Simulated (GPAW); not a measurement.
# Cost against accuracy in the optics of NaF (Villiaumite), part 2 of 2

Aim: to see which settings the spectrum of NaF (Villiaumite) depends on, and what each costs.

GPAW 26.7.0; DFT, LDA, plane-wave PAW (GPAW data sets), scalar-relativistic, RPA, optical limit.

So far, electronic dielectric constant ε∞, mean over x, y and z (by symmetry where fewer were run): step 4 (dielectric function, RPA) 1.82.

## 7. One more variant

In this try the input is made faulty on purpose, to show what that does.

df.py reads:

```python
from gpaw.response.df import DielectricFunction

df = DielectricFunction('full.gpw', frequencies={'type': 'nonlinear', 'domega0': 0.03, 'omega2': 8},
                        ecut=1,
                        eta=0.1,
                        nbands=22,
                        txt='df.txt')
for direction in ['x']:
    df.get_dielectric_function(xc='RPA', direction=direction, filename=f'df_{direction}.csv')
```

Started as:

```sh
$ OMP_NUM_THREADS=1 python df.py
```

Log:

```text
Using integrator: PointIntegrator
NonLinearFrequencyDescriptor(from 0.000 to 68.379 eV, 503 points)
Nonperiodic BCs:  [False False False]
Using integrator: PointIntegrator
NonLinearFrequencyDescriptor(from 0.000 to 68.379 eV, 503 points)
Nonperiodic BCs:  [False False False]

Calculating chi0 body with:
    Ground state adapter containing:
    Number of spins: 1
    Number of kpoints: 4096
    Number of irreducible kpoints: 145
    Number of completely occupied states: 7
    Number of partially occupied states: 7

    Linear response parametrization:
    q_c: [0.0, 0.0, 0.0]
    Number of frequency points: 503
    Planewave cutoff: 1.0
    Number of bands: 22
    Number of planewaves: 1
    Broadening (eta): 0.1

Integrating chi0 body.

Symmetries of q_c:
    Direct symmetries (Uq -> q): 48
    Indirect symmetries (TUq -> q): 0
In total 48 allowed symmetries.

145 groups of equivalent kpoints. 96.4599609375% reduction.

Integral kind: spectral function

Calculating chi0 optical extensions with:
    Ground state adapter containing:
    Number of spins: 1
    Number of kpoints: 4096
    Number of irreducible kpoints: 145
    Number of completely occupied states: 7
    Number of partially occupied states: 7

    Linear response parametrization:
    Number of frequency points: 503
    Planewave cutoff: 1.0
    Number of bands: 22
    Number of planewaves: 1
    Broadening (eta): 0.1
Integrating chi0 head and wings.

Symmetries of q_c:
    Direct symmetries (Uq -> q): 48
    Indirect symmetries (TUq -> q): 0
In total 48 allowed symmetries.

145 groups of equivalent kpoints. 96.4599609375% reduction.

Integral kind: spectral function wings
```

The job ended after 5.9 s (1 thread of Arm Neoverse V2, shared host; peak memory 0.2 GiB).

The run finished. A setting was moved off its sound value on purpose, so it serves as a test and not as the result.

The fault put into the input: a local-field cutoff so low that hardly any G vector is left.

The cure is to go back to the base run's input.

ε∞ goes from 1.82 to 1.89, the main peak goes from 13.5 to 13.4 eV and the centre of weight of the strongest loss peak goes from 20.7 to 20.6 eV, at about the same cost with the bands' step included (this step alone took 5.9 s, against 4.9 s).

The Im ε has structure finer than the step of the table below, so its rows give means over 1 eV, whole bins alone (the curve runs from 0 to 25.0 eV). Peaks (eV: height): sound run 7.5: 0.837, 9.2: 0.920, 9.9: 1.01, 10.6: 1.22, 13.5: 1.78, 20.1: 1.21; this run 7.5: 0.859, 10.6: 1.35, 13.4: 2.29, 19.9: 1.23.

The runs together. Table of Im ε by photon energy; means over each step:

```tsv
photon energy (eV)	sound run	this run
1	0.00125	0.00133
2	0.00271	0.00290
3	0.00476	0.00507
4	0.00840	0.00888
5	0.0188	0.0196
6	0.232	0.235
7	0.581	0.592
8	0.726	0.750
9	0.768	0.809
10	0.881	0.956
11	0.995	1.10
12	0.709	0.820
13	0.979	1.30
14	1.31	1.44
15	0.780	0.871
16	0.728	0.859
17	0.637	0.754
18	0.614	0.759
19	0.865	1.09
20	1.01	1.03
21	0.514	0.494
22	0.445	0.447
23	0.420	0.434
24	0.409	0.386
```

## 8. Broadening, 0.3 eV

The broadening is typed; it stands in for lifetimes and for the finite mesh, and it sets peak heights.

df.py: that of step 7 with these lines changed.

```diff
@@ -3,4 +3,4 @@
 df = DielectricFunction('full.gpw', frequencies={'type': 'nonlinear', 'domega0': 0.03, 'omega2': 8},
-                        ecut=1,
-                        eta=0.1,
+                        ecut=50,
+                        eta=0.3,
                         nbands=22,
```

Started as:

```sh
$ OMP_NUM_THREADS=1 python df.py
```

Log:

```text
Using integrator: PointIntegrator
NonLinearFrequencyDescriptor(from 0.000 to 68.379 eV, 503 points)
Nonperiodic BCs:  [False False False]
Using integrator: PointIntegrator
NonLinearFrequencyDescriptor(from 0.000 to 68.379 eV, 503 points)
Nonperiodic BCs:  [False False False]

Calculating chi0 body with:
    Ground state adapter containing:
    Number of spins: 1
    Number of kpoints: 4096
    Number of irreducible kpoints: 145
    Number of completely occupied states: 7
    Number of partially occupied states: 7

    Linear response parametrization:
    q_c: [0.0, 0.0, 0.0]
[...]
Calculating chi0 optical extensions with:
    Ground state adapter containing:
    Number of spins: 1
    Number of kpoints: 4096
    Number of irreducible kpoints: 145
    Number of completely occupied states: 7
    Number of partially occupied states: 7

    Linear response parametrization:
    Number of frequency points: 503
    Planewave cutoff: 50.0
    Number of bands: 22
    Number of planewaves: 15
    Broadening (eta): 0.3
Integrating chi0 head and wings.

Symmetries of q_c:
    Direct symmetries (Uq -> q): 48
    Indirect symmetries (TUq -> q): 0
In total 48 allowed symmetries.

145 groups of equivalent kpoints. 96.4599609375% reduction.

Integral kind: spectral function wings
```

Run time: 4.9 s. Hardware: 1 thread; peak memory 0.2 GiB.

Read-outs, printed or worked out from the files:

* electronic dielectric constant ε∞, mean over x, y and z (by symmetry where fewer were run): 1.824
* main peak of Im epsilon, first axis: 13.57 eV

The Im ε has structure finer than the step of the table below, so its rows give means over 1 eV, whole bins alone (the curve runs from 0 to 25.0 eV). Peaks (eV: height): base run 7.5: 0.837, 9.2: 0.920, 9.9: 1.01, 10.6: 1.22, 13.5: 1.78, 20.1: 1.21; broadening, 0.3 eV 10.7: 0.980, 13.6: 1.39, 19.9: 0.983.

The runs together. Im ε against photon energy; means over each step:

```tsv
photon energy (eV)	base run	broadening, 0.3 eV
1	0.00125	0.00373
2	0.00271	0.00811
3	0.00476	0.0142
4	0.00840	0.0250
5	0.0188	0.0545
6	0.232	0.251
7	0.581	0.552
8	0.726	0.687
9	0.768	0.760
10	0.881	0.863
11	0.995	0.927
12	0.709	0.743
13	0.979	0.967
14	1.31	1.19
15	0.780	0.807
16	0.728	0.721
17	0.637	0.649
18	0.614	0.643
19	0.865	0.831
20	1.01	0.908
21	0.514	0.555
22	0.445	0.457
23	0.420	0.425
24	0.409	0.400
```

ε∞ stays at 1.82 and the main peak goes from 13.5 to 13.6 eV, at about the same cost with the bands' step included (this step alone took 4.9 s, against 4.9 s).

## 9. Cost and result

Missteps, static runs and runs along another axis are left out of this table.

Times include the step that made the bands; memory is that of the last step alone.

Times are for 1 thread of Arm Neoverse V2, shared host. Results by setting:

```tsv
no.	run	electronic dielectric constant ε∞, mean over x, y and z (by symmetry where fewer were run)	main peak of Im epsilon, first axis (eV)	time	memory (GiB)
1	dielectric function, RPA	1.824	13.47	26 s	0.2
2	local-field cutoff, 130 eV	1.817	13.48	27 s	0.29
3	tetrahedron sum	1.822	13.48	28 s	0.21
4	broadening, 0.3 eV	1.824	13.57	26 s	0.2
```

## 10. Results

- electronic dielectric constant ε∞, mean over x, y and z (by symmetry where fewer were run) (RPA): 1.82
- main peak of Im epsilon, first axis: 13.5 eV
- centre of weight of the strongest loss peak in the window, first axis: 20.7 eV

What this shows: ε∞ changes by under 1 % in “local-field cutoff, 130 eV”, “tetrahedron sum” and “broadening, 0.3 eV”. On the mesh the gap is 5.91 eV and the least direct gap 5.91 eV. Excitons and phonon-assisted transitions are missing; LDA gaps are as a rule too small, which pulls the onset down and ε∞ up. The sum runs over mesh points, so small or evenly spaced maxima can still be ripples of the mesh. In this version of GPAW the matrix elements of the optical limit are incomplete, which can lower ε − 1 by up to a tenth where first-row anions or d states rule, and shift it by more in d metals.

[Machine, clock and banner lines and Python warnings are left out of the logs.]

[Logs are printed without paths, hosts, clocks, repeated set-up lines and the standing remarks that a program may print on its own settings, such as how far it seeks lower states.]

[Hosts, paths, dates, database ids (printed as entryN), source tags and the programs' standing remarks are cut or masked in the printed files.]
